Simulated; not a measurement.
# B_Si (0) in a 54-atom cell of SiC (F-43m), part 2 of 2

Aim: the structure, spin and electronic states of B_Si in SiC (F-43m) with charge 0. The model is a cell of 54 host atoms with 1 Si taken out and 1 B put in.

Plane-wave PAW DFT, r2SCAN; relaxation and single points of a defect supercell.

So far: Set-up; Relaxing the atoms, r2SCAN.

## 3. Single point

Level of this step: plane-wave PAW DFT, r2SCAN; single point of a neutral defect supercell on the structure relaxed with r2SCAN; PAW set soft_1.

This run also reports how far each state near the gap is spread, and the spin density at the nuclei.

The input, q0_M1.point/input.yaml:

```yaml
crystal:
  checkpoint: "../q0_M1.relax.run"
  host: checkpoint
basis:
  ecutwfc: 500
  xc_grid: 2
hamiltonian:
  xc: r2scan
  pseudopotentials: { kind: paw, paw: { folder: soft_1 } }
kpoints:
  mp_grid: { grid: [2, 2, 2], shift: [0.5, 0.5, 0.5] }
magnetization:
  spin_polarized: true
  initial_magnetization: 1
  spin_locking: { lock_magnetization: hard }
scf:
  occupations: { method: fixed }
  max_iter: 60
output:
  forces: true
  eigenvalues: true
  charged_corrections:
    epsilon: 7.06
    static_epsilon: 10.43
    defect_position: [0.333333, 0.666667, 0.666667]
  eigenstates: { localisation: true }
  populations: true
  efg: {}
checkpoint:
  read: "../q0_M1.relax.run"
  write: "../q0_M1.point.run"
  compress: false
  write_wavefunctions: false
  write_every: 100000
```

On the command line:

```console
dft run input.yaml --threads 4 --pin off --max-ram 7536MiB --backend cpu --events-out ev --progress --plain --runs-dir out
```

Numbers of over 12 decimals in the logs are rounded to 6 here.

Log:

```text
[...]
crystal.checkpoint: the structure is that of <dir>, a `relax` run, at its step 10: its result, under r2scan at a charge of 0 e; 54 atoms read, 0 with a starting moment; crystal.structure_sha256 for this input is
[...]
Crystal: 54 atoms, lattice volume = 558.142 Å³
Basis set: ecut = 500 eV, 14163 PW (Γ), exchange–correlation on 144×144×144 points (8 copies of the dense FFT grid, shifted against one another)
Bands: 162, of which v1, the nominal top of the filled ones, is band 108 counted from 1 (107 counted from 0)
Symmetry: 1 space group operations
[...]
k-points: 4 of 8 (time reversal used)
[...]
Stability of the state it starts from, as read at its close in the collinear treatment: not read, because the mixer in use, unlike msr1, does not test its closes by its own steps (another_mixer); its run was given moments
Starting moments: Σ|m| = 1 μB on 54 of 54 sites; this step starts from the density that it was given
[...]
SCF iter   1: F=—  HF=-23580.577044 eV  |F-HF|=—  |Δ(HF+E_count)|=         —  Δρ=6.15e-7 (↑5.63e-7 ↓6.15e-7)  dr2=4.57e-9  dr2_τ=2.00e-11  dr2_m=1.85e-11  M=1.000 μB ∫|m|=1.156 μB  β_m=1.20  ethr=6.73e-12  ⟨swp⟩=3.2  Hψ=3048  notcnv=0
[...]
SCF iter   2: F=-23580.577044 eV  HF=-23580.577044 eV  |F-HF|=6.11e-10  |Δ(HF+E_count)|=  5.75e-10  Δρ=4.60e-7 (↑4.45e-7 ↓4.60e-7)  dr2=2.60e-9  dr2_τ=9.01e-12  dr2_m=3.86e-12  M=1.000 μB ∫|m|=1.156 μB  ethr=2.13e-12  ⟨swp⟩=2.0  Hψ=1673  notcnv=0
SCF 1 converged in 2 iterations: F = -23580.577044 eV  dr2 = 2.60e-9
[...]
this state was not tested for a lower state beside it, because the mixer in use, unlike msr1, does not test its closes by its own steps (another_mixer; see scf.mixing.algorithm and scf.lower_state_search)
SCF converged after 2 iterations
Magnetization: 1.0000 μB (108.0000 up, 107.0000 down)
Absolute magnetization: 1.1592 μB (∫|ρ↑−ρ↓|, with the PAW one-centre terms)
[...]
Per-site moments (μB) at R_I (Å): [(0.000565851, 0.777532), (0.013972, 0.777532), (0.000448779, 0.776625), [... 51 left out ...]
Free energy (F): -23580.577044 eV
[...]
Internal energy: -23580.577044 eV  (E = F + TS)
E sigma→0 (E₀):  -23580.577044 eV
Fermi energy:    9.262566 (↑ 9.191700, ↓ 9.262566) eV
[...]
--- Forces (eV/Å), atoms counted from 1 ---
  atom   1  Si     0.00033949     0.00020358     0.00006596
  atom   2  C     -0.00026809     0.00009604    -0.00030731
  [... 2 atoms left out ...]
  atom   5  Si     0.00003021     0.00006433    -0.00006933
  [... 7 atoms left out ...]
  atom  13  Si     0.00014990    -0.00017864     0.00070349
  [... 3 atoms left out ...]
  atom  17  Si     0.00040753    -0.00018889     0.00047880
  atom  18  C      0.00046087    -0.00012336    -0.00091882
  [... 10 atoms left out ...]
  atom  29  Si    -0.00005043     0.00011937     0.00029415
  atom  30  C      0.00077722    -0.00057818    -0.00030088
  [... 2 atoms left out ...]
  atom  33  Si     0.00022178    -0.00013909     0.00073858
  atom  34  C      0.00008062    -0.00052428    -0.00031812
  atom  35  B     -0.00063762     0.00051382     0.00035736
  atom  36  C      0.00027850     0.00061690     0.00001638
  [... 18 atoms left out ...]
  max |Σ_I F_I| component: 1.93e-3 eV/Å
--- PAW observables at the nuclei: V_zz in 10²¹ V/m², potentials from the cell's mean, atoms counted from 1 ---
  [... 8 lines on atoms farther from the defect left out ...]
  atom   5  Si V_zz =    +0.749075   η = 0.6521   by run symmetry: allowed
            electrostatic potential = -1361.257818 V   contact ρ = 12851.059367 e/Å³   contact ρ_s (e/Å³): all electrons -0.091547, valence -0.087811
  [... 14 lines on atoms farther from the defect left out ...]
  atom  13  Si V_zz =    +0.842563   η = 0.9920   by run symmetry: allowed
[...]
atom  17  Si V_zz =    -1.154198   η = 0.7165   by run symmetry: allowed
[...]
atom  18  C  V_zz =    +0.480965   η = 0.9284   by run symmetry: allowed
[...]
atom  29  Si V_zz =    -1.199781   η = 0.7917   by run symmetry: allowed
[...]
atom  30  C  V_zz =    +0.858068   η = 0.3342   by run symmetry: allowed
[...]
atom  33  Si V_zz =    -1.155263   η = 0.7188   by run symmetry: allowed
[...]
atom  34  C  V_zz =    +0.492875   η = 0.8936   by run symmetry: allowed
[...]
atom  35  B  V_zz =    -0.354076   η = 0.9372   by run symmetry: allowed
[...]
atom  36  C  V_zz =    +0.239236   η = 0.6269   by run symmetry: allowed
[...]
--- Band table (eV; the first three rows and the last of 8) ---
[...]
[... further k-points left out ...]
--- Löwdin populations: 54 sites ---
  site symbol       q [e]    m [muB]
     0     Si      2.9475    -0.0031
     1      C      4.9631     0.0222
  [... 2 atoms left out ...]
     4     Si      2.9601    -0.0039
  [... 7 atoms left out ...]
    12     Si      2.9601    -0.0046
  [... 3 atoms left out ...]
    16     Si      2.9613    -0.0063
    17      C      4.7842     0.0794
  [... 10 atoms left out ...]
    28     Si      2.9606    -0.0074
    29      C      4.7855     0.0975
  [... 2 atoms left out ...]
    32     Si      2.9613    -0.0063
    33      C      4.7843     0.0798
    34      B      2.9106     0.0062
    35      C      4.7799     0.0673
  [... 18 atoms left out ...]
  spilling = 0.009799 (of n_electrons = 215.000000)
```

It took 50 s on 4 threads of Arm Neoverse V1, shared host; peak memory 2.7 GiB; 3.2 min of CPU time.

From eigenstates.tsv, first k-point; energies on the run's zero. The participation number counts the atoms that a state is spread over, of 54; bands count from 0.

```
spin  band  energy (eV)  occupation  participation  largest share on  share
down   101        8.469        1.00           36.5               C36   0.05
down   102        8.487        1.00           36.8               C36   0.06
down   103        8.555        1.00           32.3               C36   0.08
down   104        8.673        1.00           40.4               C36   0.04
down   105        8.714        1.00           39.4               C30   0.05
down   106        9.263        1.00           34.2               C18   0.06
down   107        9.327        0.00           30.5               C30   0.09
down   108       12.105        0.00           49.5               Si3   0.03
down   109       12.108        0.00           49.4               Si1   0.03
down   110       12.129        0.00           49.4               Si9   0.03
down   111       12.861        0.00           50.4              Si11   0.03
  up   102        8.397        1.00           37.1               C36   0.06
  up   103        8.526        1.00           32.8               C36   0.08
  up   104        8.607        1.00           40.7               C36   0.04
  up   105        8.615        1.00           40.2               C30   0.04
  up   106        9.180        1.00           35.9               C18   0.06
  up   107        9.192        1.00           34.4               C30   0.07
  up   108       12.097        0.00           49.5               Si3   0.03
  up   109       12.102        0.00           49.4               Si1   0.03
  up   110       12.122        0.00           49.4               Si9   0.03
  up   111       12.853        0.00           50.5              Si15   0.03
  up   112       12.866        0.00           50.4              Si49   0.03
```

Valence electrons by atom (Löwdin), nearest atoms first, with the excess over far atoms of the same element, which can also hold differences between inequivalent host sites (the log counts sites from 0):

```
atom  distance from the centre (Å)  electrons  excess
 B35                          0.03      2.911       -
 C36                          1.77      4.780  -0.177
 C18                          1.77      4.784  -0.173
 C34                          1.78      4.784  -0.173
 C30                          1.79      4.786  -0.172
Si17                          3.04      2.961   0.012
Si33                          3.04      2.961   0.012
Si29                          3.04      2.961   0.011
```

The largest moments in the atoms' spheres: C30 0.06, C34 0.05, C18 0.05, C36 0.04, C20 0.03, C42 0.03 μB.

Contact couplings A = (2/3) μ0 ge μB gN μN ρs / (2S h), for each element's most abundant magnetic isotope:

```
atom  isotope  distance from the centre (Å)  contact spin density (e/Å³)  A (MHz)
 C30      13C                          1.79                       0.0947     15.8
 B35      11B                          0.03                      -0.0663    -14.1
Si25     29Si                          3.05                       -0.101     13.3
Si47     29Si                          3.05                       -0.101     13.3
Si29     29Si                          3.04                      -0.0979     12.9
Si21     29Si                          3.05                      -0.0919     12.1
 Si5     29Si                          3.04                      -0.0915     12.1
Si33     29Si                          3.04                      -0.0875     11.5
Si17     29Si                          3.04                      -0.0873     11.5
Si51     29Si                          3.05                      -0.0872     11.5
```

From the caveats of place-levels on the r2SCAN run of this state at a 2×2×2 shifted mesh, each cut to its opening words:

- charge 0 (1 μB): filled levels lie above empty ones at the fixed electron count
- charge 0 (1 μB): flagged: stability check not made

## 4. Results

```
charge                                                                 : 0
total moment                                                           : 1.00 μB, locked in the input
energy gained in the first finished relaxation of this state as set up : 2.03 eV, from the randomly displaced start
largest displacement from the ideal sites                              : 0.12 Å
neighbours of B35                                                      : C 1.74, C 1.78, C 1.78, C 1.81, Si 3.02, Si 3.03, Si 3.03, Si 3.03, Si 3.03, Si 3.05, Si 3.05, Si 3.06, Si 3.06, Si 3.06 Å
move of B35 off its site                                               : 0.03 Å
states at the filling edge                                             : highest filled above lowest empty
largest moment in an atom's sphere                                     : 0.06 μB on C30
```

What this shows: At charge 0 the cell relaxes by 2.03 eV from its start (a figure that depends in part on that start) in its first finished relaxation; after the last one (r2SCAN) atoms stand up to 0.12 Å from the ideal sites. place-levels (r2SCAN) holds charge 0 at 1 μB, and puts (+1/0) at -0.03 eV (with band filling) and (0/−1) at 0.20 eV above the valence top, with a gap of 1.71 eV. The energy fell by 2.027 eV from the randomly displaced start; against the sites as typed, C36 ends farthest off, by 0.12 Å, once the mean shift is taken out. Under r2SCAN at a 2×2×2 shifted mesh, the highest filled level lies above the lowest empty one, over k-points or spin channels, which fixed occupations don't describe. Under r2SCAN the spin or a carrier reads as spread out; as far as it is, those hyperfine couplings shrink as the cell grows and aren't those of a centre alone. Keep in mind: r2SCAN makes the gap too small and tends to spread out bound carriers.

[Logs are printed without paths, hosts, clocks, repeated set-up lines and the standing remarks that a program may print on its own settings, such as how far it seeks lower states.]

[Hosts, paths, dates, database ids (printed as entryN), source tags and the programs' standing remarks are cut or masked in the printed files.]

[A defect's name tells the site on which it was built; relaxed atoms can leave that site.]

[For some hosts the program warned that the k-mesh of the response run may be too coarse for force constants and the static dielectric constant; such warnings are not shown here.]
